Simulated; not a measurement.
# Band gap of Mg2Ge (Fm-3m) from density functionals to GW, part 2 of 2

Wanted: a ladder of band gaps for Mg2Ge (Fm-3m), from density functionals to G0W0.

Density functionals, hybrids and G0W0, plane waves, PAW. Known limits of the many-body steps: finite bands, screening cutoff and k mesh; no spin-orbit coupling in G0W0; large ε∞ on the G0W0 mesh.

So far. Step 6 (HSE06 on the 4×4×4 mesh): Over mesh and listed points the gap is 0.521 eV, from k = Γ to k = (0.500, 0.000, 0.500). The least direct gap found is 1.756 eV, at k = Γ. HSE06 gives 0.521 eV and PBEsol 0.077 eV. A gap under 0.1 eV (PBEsol) can be one between bands that have crossed; their order was not checked, so no difference is formed. Step 7 (PBE0 on the 4×4×4 mesh): Over mesh and listed points the gap is 1.148 eV, from k = Γ to k = (0.500, 0.000, 0.500).

The database entry behind the starting cell differs from later determinations by our own check (0.1 to 0.3 % short, probably kX units), so it need not match the best structure at ambient conditions.

In doubt: masses and optical values from hybrid runs of this build are listed as unsure (steps 10, 11), which bears on the screening that GW takes from such a start.

### 8. DDH-PBE0 on the 4×4×4 mesh

The input asks for a share of exact exchange of one over the crystal's ε∞, which the program works out first.

This step: DFT, dielectric-dependent PBE0 (fraction 1/eps_inf of PBE), plane waves, PAW; PAW set soft_1.

Contents of input.yaml:

```yaml
crystal:
  lattice:
    - [0.0, 3.189, 3.189]
    - [3.189, 0.0, 3.189]
    - [3.189, 3.189, 0.0]
  atoms:
    - { symbol: Mg, position: [0.25, 0.25, 0.25] }
    - { symbol: Mg, position: [0.75, 0.75, 0.75] }
    - { symbol: Ge, position: [0.0, 0.0, 0.0] }
  host: atoms
kpoints:
  mp_grid: { grid: [4, 4, 4] }
  band_path:
    path:
      - [0.0, 0.0, 0.0]
      - [0.5, 0.0, 0.5]
      - [0.625, 0.25, 0.625]
      - [0.375, 0.375, 0.75]
      - [0.5, 0.5, 0.5]
      - [0.5, 0.25, 0.75]
    npoints: 1
hamiltonian:
  xc:
    exchange: pbe
    correlation: pbe
    exx: { coeff: inverse_dielectric }
  pseudopotentials: { kind: paw, paw: { folder: soft_1 } }
scf:
  occupations: { method: fixed }
  n_extra_bands: 5
output:
  eigenvalues: true
```

Command:

```
dft run input.yaml --threads 24 --pin off --max-ram 82944MiB --backend cuda --events-out ev --progress --plain --runs-dir out --devices 1 --max-vram 78GiB
```

Numbers of over 12 decimals in the logs are rounded to 6 here.

Output:

```text
[...]
the fraction of exact exchange is that of a crystal of Mg2Ge1
GPUs: using 1 of 1 available (devices: 1).
[...]
a weight of exact exchange comes from the crystal, and the text's number only plans the run
Solving k-mesh 4×4×4 for the fraction of exact exchange
[...]
Fermi energy:    6.788512 eV
[...]
--- Band table (eV; the first three rows and the last of 8) ---
  k-point 0: bands = [... 13 lower, -3.2594, 6.7885, 6.7885, 6.7885, 8.1532, 9.8779, 9.8779, 9.8779, ... 1 higher]
  k-point 1: bands = [... 13 lower, -2.7440, 3.6965, 6.3296, 6.3296, 8.4831, 10.3229, 10.3229, 11.9193, ... 1 higher]
  k-point 2: bands = [... 13 lower, -1.9590, 1.7540, 6.0264, 6.0264, 8.0817, 9.8093, 9.8093, 11.9285, ... 1 higher]
  k-point 7: bands = [... 13 lower, -1.4394, 2.9809, 2.9809, 3.9928, 9.8335, 10.8326, 10.8829, 10.8829, ... 1 higher]
[key lines of the parts left out:]
Free energy (F): -8143.682298 eV
```

Wall time 7.2 s (1 × NVIDIA GB200 (shared by 2 runs) with 24 threads of Arm Neoverse V2, shared host); peak memory 1.4 GiB; 21 s of CPU time.

This step gave:

```
gap                     : 0.3533 eV
valence top at          : Γ
conduction bottom at    : X
least direct gap        : 1.365 eV
exact-exchange fraction : 0.06084
```

Over mesh and listed points the gap is 0.353 eV, from k = Γ to k = (0.500, 0.000, 0.500). The least direct gap found is 1.365 eV, at k = Γ. DDH-PBE0 against PBE0: 0.353 − 1.148 = −0.795 eV, with the same mesh, files and cutoff, and both edges at the same k points.

### 9. G0W0@PBE, 4×4×4 mesh, 416 empty bands, screening to 200 eV, PAW set soft_1 files

G0W0 replaces the xc potential by a self-energy built once from the orbitals of the start. Levels are corrected in the window of bands that the input names, at points of the mesh.

This step: G0W0 on PBE, plane waves, PAW; PAW set soft_1.

Contents of input.yaml:

```yaml
crystal:
  lattice:
    - [0.0, 3.189, 3.189]
    - [3.189, 0.0, 3.189]
    - [3.189, 3.189, 0.0]
  atoms:
    - { symbol: Mg, position: [0.25, 0.25, 0.25] }
    - { symbol: Mg, position: [0.75, 0.75, 0.75] }
    - { symbol: Ge, position: [0.0, 0.0, 0.0] }
kpoints:
  mp_grid: { grid: [4, 4, 4] }
hamiltonian:
  xc: pbe
  pseudopotentials: { kind: paw, paw: { folder: soft_1 } }
scf:
  occupations: { method: fixed }
gw:
  n_empty_bands: 416
  ecut_chi: 200.0
  qp_bands: [v2, c2]
  qp_kpoints: band_edges
  screening: { model: contour_deformation }
```

Output:

```text
GPUs: using 1 of 1 available (devices: 1).
[...]
GPU FFT provider: cuFFT
GPU libraries: cuBLAS 13.8.1, cuFFT 12.4.0, cuSOLVER 12.3.2
[...]
Crystal: 3 atoms, lattice volume = 64.862 Å³
Basis set: ecut = 420 eV, 1243 PW (Γ)
Bands: 21, of which v1, the nominal top of the filled ones, is band 17 counted from 1 (16 counted from 0)
Symmetry: 48 space group operations
[...]
k-points: 8 of 64
[...]
1    19     10.1600    -5.7729    -4.2343    -9.9193  0.7469    10.0724    10.0722  root
[...]
6    16      4.9103   -13.1297     1.5945   -10.9302  0.7303     4.2960     4.3053  root
     6    17      4.9103   -13.1297     1.5945   -10.9302  0.7303     4.2960     4.3053  root
     6    18      7.0431    -5.0799    -3.4837    -8.3769  0.7673     6.8556     6.8565  root
     6    19      7.4510    -6.6920    -3.5842   -10.2158  0.7622     7.3906     7.3905  root
[key lines of the parts left out:]
SCF converged after 7 iterations
Free energy (F): -8143.237907 eV
Fermi energy:    6.936928 eV
```

The job ended after 3.9 s (1 × NVIDIA GB200 (shared by 2 runs) with 24 threads; peak memory 1.5 GiB; 9.4 s of CPU time).

Numbers from this step:

| Property | Result |
| --- | --- |
| bands summed | 433 |
| RPA ε∞ on this mesh (eigenvalues) | 37.81, 37.81, 37.81 |
| plane waves in the screening matrix | 411 |
| G0W0 gap over the corrected points | 0.5186 eV |
| k of the valence top | 0, 0, 0 |
| k of the conduction bottom | 0, -0.5, -0.5 |
| starting gap on the mesh | 0.1062 eV |
| Z at the valence top | 0.7537 |
| Z at the conduction bottom | 0.7673 |
| least direct G0W0 gap over the corrected points | 1.604 eV |

Over 6 of 8 irreducible mesh points the G0W0 gap is 0.519 eV, from k = Γ to k = (0.000, -0.500, -0.500). The PBE gap of this run on the mesh is 0.106 eV. The two states that bound the G0W0 gap lie that far apart at the start, so the correction of the gap is 0.519 − 0.106 = +0.413 eV.

### 10. G0W0@HSE06, 4×4×4 mesh, 193 empty bands, screening to 120 eV, PAW set soft_1 files

This step: G0W0 on HSE06, plane waves, PAW; PAW set soft_1.

Changes to input.yaml since step 9:

```diff
@@ -12,3 +12,3 @@
 hamiltonian:
-  xc: pbe
+  xc: hse06
   pseudopotentials: { kind: paw, paw: { folder: soft_1 } }
@@ -17,4 +17,4 @@
 gw:
-  n_empty_bands: 416
-  ecut_chi: 200.0
+  n_empty_bands: 193
+  ecut_chi: 120
   qp_bands: [v2, c2]
```

Output:

```text
GPUs: using 1 of 1 available (devices: 1).
[...]
Crystal: 3 atoms, lattice volume = 64.862 Å³
Basis set: ecut = 420 eV, 1243 PW (Γ)
Bands: 21, of which v1, the nominal top of the filled ones, is band 17 counted from 1 (16 counted from 0)
Symmetry: 48 space group operations
[...]
k-points: 8 of 64
[...]
1    17      6.1550   -13.0832     0.9001   -11.9164  0.7729     5.8875     5.8883  root
     1    18      8.6686    -7.0395    -3.8199   -10.7573  0.7794     8.5666     8.5664  root
     1    19     10.4886    -5.6220    -4.0464    -9.4581  0.7674    10.2788    10.2783  root
[...]
6    16      4.4072   -13.1342     1.5276   -11.3997  0.7530     4.1998     4.2004  root
     6    17      4.4072   -13.1342     1.5276   -11.3997  0.7530     4.1998     4.2004  root
     6    18      7.1597    -4.9365    -3.3896    -8.1581  0.7892     6.9920     6.9917  root
     6    19      7.6639    -6.4883    -3.4889    -9.8672  0.7836     7.5540     7.5538  root
```

Wall time 6.9 s (1 × NVIDIA GB200 (shared by 2 runs) with 24 threads); peak memory 1.3 GiB; 24 s of CPU time.

Numbers from this step:

```
bands summed                                    : 210
RPA ε∞ on this mesh (eigenvalues)               : 20.61, 20.61, 20.61
plane waves in the screening matrix             : 181
G0W0 gap over the corrected points              : 0.6356 eV
k of the valence top                            : 0, 0, 0
k of the conduction bottom                      : 0, -0.5, -0.5
starting gap on the mesh                        : 0.5213 eV
Z at the valence top                            : 0.7766
Z at the conduction bottom                      : 0.7892
least direct G0W0 gap over the corrected points : 1.965 eV
```

Over 6 of 8 irreducible mesh points the G0W0 gap is 0.636 eV, from k = Γ to k = (0.000, -0.500, -0.500). The HSE06 gap of this run on the mesh is 0.521 eV. The two states that bound the G0W0 gap lie that far apart at the start, so the correction of the gap is 0.636 − 0.521 = +0.115 eV. G0W0@HSE06 against G0W0@PBE with 210 bands (a further run, in the table below): 0.636 − 0.456 = +0.180 eV, with the same mesh, files and cutoffs, and both edges at the same k points.

### 11. G0W0@PBE0, 4×4×4 mesh, 193 empty bands, screening to 120 eV, PAW set soft_1 files

This step: G0W0 on PBE0, plane waves, PAW; PAW set soft_1.

Changes to input.yaml since step 10:

```diff
@@ -12,3 +12,3 @@
 hamiltonian:
-  xc: hse06
+  xc: pbe0
   pseudopotentials: { kind: paw, paw: { folder: soft_1 } }
```

Output:

```text
GPUs: using 1 of 1 available (devices: 1).
[...]
Crystal: 3 atoms, lattice volume = 64.862 Å³
Basis set: ecut = 420 eV, 1243 PW (Γ)
Bands: 21, of which v1, the nominal top of the filled ones, is band 17 counted from 1 (16 counted from 0)
Symmetry: 48 space group operations
[...]
k-points: 8 of 64
[...]
1    17      5.8209   -13.1003     0.8381   -12.2548  0.7892     5.8135     5.8135  root
     1    18      8.9869    -7.0338    -3.7333   -10.4442  0.7951     8.6650     8.6640  root
     1    19     10.8294    -5.6105    -3.9299    -9.1071  0.7816    10.3984    10.3961  root
[...]
6    16      4.0309   -13.1385     1.4265   -11.7723  0.7716     4.0911     4.0912  root
     6    17      4.0309   -13.1385     1.4265   -11.7723  0.7716     4.0911     4.0912  root
     6    18      7.4562    -4.9290    -3.3162    -7.8588  0.8044     7.0711     7.0698  root
     6    19      7.9860    -6.4731    -3.4152    -9.5398  0.7989     7.6386     7.6375  root
```

Run time: 7.4 s. Hardware: 1 × NVIDIA GB200 (shared by 2 runs) with 24 threads; peak memory 1.2 GiB; 23 s of CPU time.

This step gave:

```
bands summed                                    : 210
RPA ε∞ on this mesh (eigenvalues)               : 15.71, 15.71, 15.71
plane waves in the screening matrix             : 181
G0W0 gap over the corrected points              : 0.7832 eV
k of the valence top                            : 0, 0, 0
k of the conduction bottom                      : 0, -0.5, -0.5
starting gap on the mesh                        : 1.148 eV
Z at the valence top                            : 0.7925
Z at the conduction bottom                      : 0.8044
least direct G0W0 gap over the corrected points : 2.131 eV
```

Over 6 of 8 irreducible mesh points the G0W0 gap is 0.783 eV, from k = Γ to k = (0.000, -0.500, -0.500). The PBE0 gap of this run on the mesh is 1.148 eV. The two states that bound the G0W0 gap lie that far apart at the start, so the correction of the gap is 0.783 − 1.148 = −0.365 eV. G0W0@PBE0 against G0W0@HSE06 with 210 bands: 0.783 − 0.636 = +0.147 eV, with the same mesh, files and cutoffs, and both edges at the same k points. The program's warnings for this run: coarse exchange mesh.

### 12. All levels together

Each gap is the least one over the points named; times are wall times on shared hosts, not benchmarks. A G0W0 time includes the run's own self-consistent start. Runs with listed points see these and the mesh alone, so an edge that moves elsewhere is missed. Rows marked * are further runs, not shown as steps, whose inputs differ from the G0W0 step on the same start in the columns given; solver thresholds can differ too. Symmetry makes (0.500, 0.000, 0.500) and (0.000, -0.500, -0.500) one point.

| level | mesh | files, cutoff | bands summed, screening | points | gap (eV) | valence top | conduction bottom | least direct gap (eV) | time |
| --- | --- | --- | --- | --- | --- | --- | --- | --- | --- |
| LDA | 6×6×6 | soft_1 PAW, 420 eV | - | mesh and listed points | 0.128 | Γ | (0.500, 0.000, 0.500) | 0.908 | 1.4 s |
| PBEsol | 6×6×6 | soft_1 PAW, 420 eV | - | mesh and listed points | 0.077 | Γ | (0.500, 0.000, 0.500) | 0.994 | 1.4 s |
| PBE | 6×6×6 | soft_1 PAW, 420 eV | - | mesh and path | 0.139 | Γ | (0.500, 0.000, 0.500) | 1.057 | 1.3 s |
| PBE+SOC | 6×6×6 | soft_1 PAW, 420 eV | - | mesh and listed points | 0.076 | Γ | (0.500, 0.000, 0.500) | 0.994 | 2.3 s |
| HSE06 | 4×4×4 | soft_1 PAW, 420 eV | - | mesh and listed points | 0.521 | Γ | (0.500, 0.000, 0.500) | 1.756 | 3.7 s |
| PBE0 | 4×4×4 | soft_1 PAW, 420 eV | - | mesh and listed points | 1.148 | Γ | (0.500, 0.000, 0.500) | 2.385 | 3.5 s |
| DDH-PBE0 | 4×4×4 | soft_1 PAW, 420 eV | - | mesh and listed points | 0.353 | Γ | (0.500, 0.000, 0.500) | 1.365 | 7.2 s |
| G0W0@PBE* | 4×4×4 | soft_1 PAW, 420 eV | 85, 60 eV | 6 of 8 irreducible mesh points | 0.289 | Γ | (0.000, -0.500, -0.500) | 1.663 | 2.4 s |
| G0W0@PBE* | 4×4×4 | soft_1 PAW, 420 eV | 210, 120 eV | 6 of 8 irreducible mesh points | 0.456 | Γ | (0.000, -0.500, -0.500) | 1.665 | 2.6 s |
| G0W0@PBE | 4×4×4 | soft_1 PAW, 420 eV | 433, 200 eV | 6 of 8 irreducible mesh points | 0.519 | Γ | (0.000, -0.500, -0.500) | 1.604 | 3.9 s |
| G0W0@HSE06 | 4×4×4 | soft_1 PAW, 420 eV | 210, 120 eV | 6 of 8 irreducible mesh points | 0.636 | Γ | (0.000, -0.500, -0.500) | 1.965 | 6.9 s |
| G0W0@PBE0 | 4×4×4 | soft_1 PAW, 420 eV | 210, 120 eV | 6 of 8 irreducible mesh points | 0.783 | Γ | (0.000, -0.500, -0.500) | 2.131 | 7.4 s |

### 13. Outcome

```yaml
lda_over_mesh_and_listed_points: 0.128 eV
pbesol_over_mesh_and_listed_points: 0.077 eV
pbe_over_mesh_and_path: 0.139 eV
pbe_soc_over_mesh_and_listed_points: 0.076 eV
hse06_over_mesh_and_listed_points: 0.521 eV
pbe0_over_mesh_and_listed_points: 1.148 eV
ddh_pbe0_over_mesh_and_listed_points: 0.353 eV
g0w0_pbe_433_bands_4x4x4_over_6_of_8_irreducible_mesh_points: 0.519 eV
g0w0_hse06_over_6_of_8_irreducible_mesh_points: 0.636 eV
g0w0_pbe0_over_6_of_8_irreducible_mesh_points: 0.783 eV
known_limits: finite bands, screening cutoff and k mesh; no spin-orbit coupling in G0W0; large ε∞ on the G0W0 mesh
```

What this shows: The rows run from 0.076 eV (PBE+SOC) to 1.148 eV (PBE0). They differ in mesh, bands and screening cutoff of G0W0 and the points over which the gap was sought as well as in level, so only pairs that share these are like for like. PBE+SOC against PBE: 0.076 − 0.139 = −0.063 eV, with the same mesh, set of files (read in its fully relativistic form for the spin-orbit run) and cutoff, and both edges at the same k points. The spin-orbit run sees mesh and listed points alone, so its gap is an upper bound: the coupling can move an edge off these points, and the change over the zone, its sign included where it is small, is not known. The order of the bands was not checked, so with a gap cut this far they may have crossed. PBE0 against HSE06: 1.148 − 0.521 = +0.627 eV, with the same mesh, files and cutoff, and both edges at the same k points. DDH-PBE0 against PBE0: 0.353 − 1.148 = −0.795 eV, with the same mesh, files and cutoff, and both edges at the same k points. G0W0@HSE06 against G0W0@PBE with 210 bands: 0.636 − 0.456 = +0.180 eV, with the same mesh, files and cutoffs, and both edges at the same k points. G0W0@PBE0 against G0W0@HSE06 with 210 bands: 0.783 − 0.636 = +0.147 eV, with the same mesh, files and cutoffs, and both edges at the same k points. The dielectric-dependent hybrid took 0.061 of exact exchange, against 0.25 in PBE0. G0W0@PBE (433 bands, 4×4×4) moves the gap of its own start on the mesh by 0.519 − 0.106 = +0.413 eV, between the same two levels. Both edges that PBE shows over mesh and path lie at k points where levels were corrected. Levels at other points were not corrected, so a lower G0W0 gap elsewhere in the zone is not ruled out. G0W0@HSE06 moves the gap of its own start on the mesh by 0.636 − 0.521 = +0.115 eV, between the same two levels. Both edges that HSE06 shows over mesh and listed points lie at k points where levels were corrected. Levels at other points were not corrected, so a lower G0W0 gap elsewhere in the zone is not ruled out. G0W0@PBE0 moves the gap of its own start on the mesh by 0.783 − 1.148 = −0.365 eV, between the same two levels. Both edges that PBE0 shows over mesh and listed points lie at k points where levels were corrected. Levels at other points were not corrected, so a lower G0W0 gap elsewhere in the zone is not ruled out. What spin-orbit coupling does to the G0W0 levels was not computed, so no sum with the G0W0 gap is formed. For G0W0@PBE: from 85 bands and 60 eV to 433 bands and 200 eV the gap moves by 0.519 − 0.289 = +0.230 eV (rung by rung 0.289, 0.456, 0.519 eV); bands and screening cutoff rise together, so their parts are not told apart. A line in one over the bands through the two highest rungs gives 0.519 + (0.519 − 0.456) × 210 / (433 − 210) = 0.578 eV, and through the pair below 0.456 + (0.456 − 0.289) × 85 / (210 − 85) = 0.570 eV. The two agree within 0.03 eV and the same two states bound the gap in each rung, so 0.578 eV is taken as an estimate of the limit on this mesh. The other G0W0 rows are shown at one basis each (210 bands), so their distance from the limit is not known here. For G0W0@PBE0: the program's warnings for this run: coarse exchange mesh. The G0W0 runs are scalar-relativistic. The largest eigenvalue of the RPA ε∞ is large: 38 in G0W0@PBE (4×4×4, 433 bands), 38 in G0W0@PBE (4×4×4, 85 bands) and 38 in G0W0@PBE (4×4×4, 210 bands). A perturbation-theory run of this series on PBE, not shown as a step (6×6×6 (response on 512 points) mesh, soft_1 PAW), gives 16.4, so a mesh with so large a value overstates the long-range screening, which bears on the G0W0 gap by an amount not known here. No pair of G0W0 runs that differ in the mesh alone is shown (4×4×4 is a supercell whose nearest images lie 18 Å apart), so the error from the mesh is not known here. G0W0@PBE runs of this series with other atomic data on the same mesh, not shown as steps, give 0.459 eV (hard PAW, 820 eV, 210 bands, screening to 120 eV; the table's row with the same empty bands and screening cutoff has 0.456 eV); where bands and cutoffs differ too, the part of the files is not isolated.

[Paths, hosts, dates, memory and timing lines, banners, echoed tables and standing remarks are left out of the program output.]

[Logs are printed without paths, hosts, clocks, repeated set-up lines and the standing remarks that a program may print on its own settings, such as how far it seeks lower states.]

[Runs of the session that timed out or met a known fault of the program may be left out.]

[Cells called generated may have been cut or substituted from an entry of the Crystallography Open Database or the Materials Project.]

[Hosts, paths, dates, database ids (printed as entryN), source tags and the programs' standing remarks are cut or masked in the printed files.]

[Where an RPA ε∞ is given, it is that of the G0W0 mesh and is not shown converged in it. Names of k-points follow the symmetry that the program found, which can be lower than the space group named. Band edges on a path are those of the sampled points; other points can move an edge, and change direct to indirect where valleys lie close.]

[Hybrid gaps are those of their k-mesh and are not shown converged in it.]
